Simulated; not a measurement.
Rows from a G0W0 calculation on BaTiO3 (Barioperovskite) (G0W0 on LDA+U, plane waves, PAW; PAW set soft_1; 4×4×4 mesh, 268 empty bands, screening to 150 eV, PAW set soft_1 files), in eV. Spin-orbit coupling is left out.

| row | k | band | start | Σx | Σc at the solution | Vxc |
| --- | --- | --- | --- | --- | --- | --- |
| A | Γ | c2 | 12.155 | -12.573 | -6.480 | -19.862 |
| B | Γ | v1 | 9.781 | -26.001 | 4.310 | -21.405 |
| C | (-0.500, -0.500, -0.500) | c2 | 14.262 | -14.492 | -7.836 | -23.352 |
| D | (-0.500, -0.500, -0.500) | c1 | 14.217 | -14.462 | -7.766 | -23.252 |
| E | (-0.500, -0.500, -0.500) | v1 | 9.973 | -25.843 | 4.657 | -20.896 |
| F | Γ | c1 | 12.100 | -12.482 | -6.558 | -19.843 |

Question: Work out each quasiparticle level and how far it moved.

The quasiparticle equation reads E = start + Σx + Σc(E) − Vxc.

| row | E (eV) | shift (eV) |
| --- | --- | --- |
| A | 12.964 | +0.809 |
| B | 9.496 | −0.285 |
| C | 15.287 | +1.024 |
| D | 15.241 | +1.024 |
| E | 9.683 | −0.290 |
| F | 12.903 | +0.803 |

The gap over the computed points goes from 2.13 eV to 3.22 eV.

Limits: not at the basis limit; no spin-orbit coupling; coarse k mesh.

Measured cost: 15 s on 1 × NVIDIA H100 80GB HBM3 (shared by up to 3 runs) with 4 threads of AMD EPYC 7R13 (Zen 3), shared host (G0W0, LDA+U, BaTiO3, 5 atoms, k-mesh 4×4×4, cutoff 420 eV, 268 empty bands, screening cutoff 150 eV, contour deformation).

[Runs of the session that timed out or met a known fault of the program may be left out.]

[Cells called generated may have been cut or substituted from an entry of the Crystallography Open Database or the Materials Project.]

[Hosts, paths, dates, database ids (printed as entryN), source tags and the programs' standing remarks are cut or masked in the printed files.]
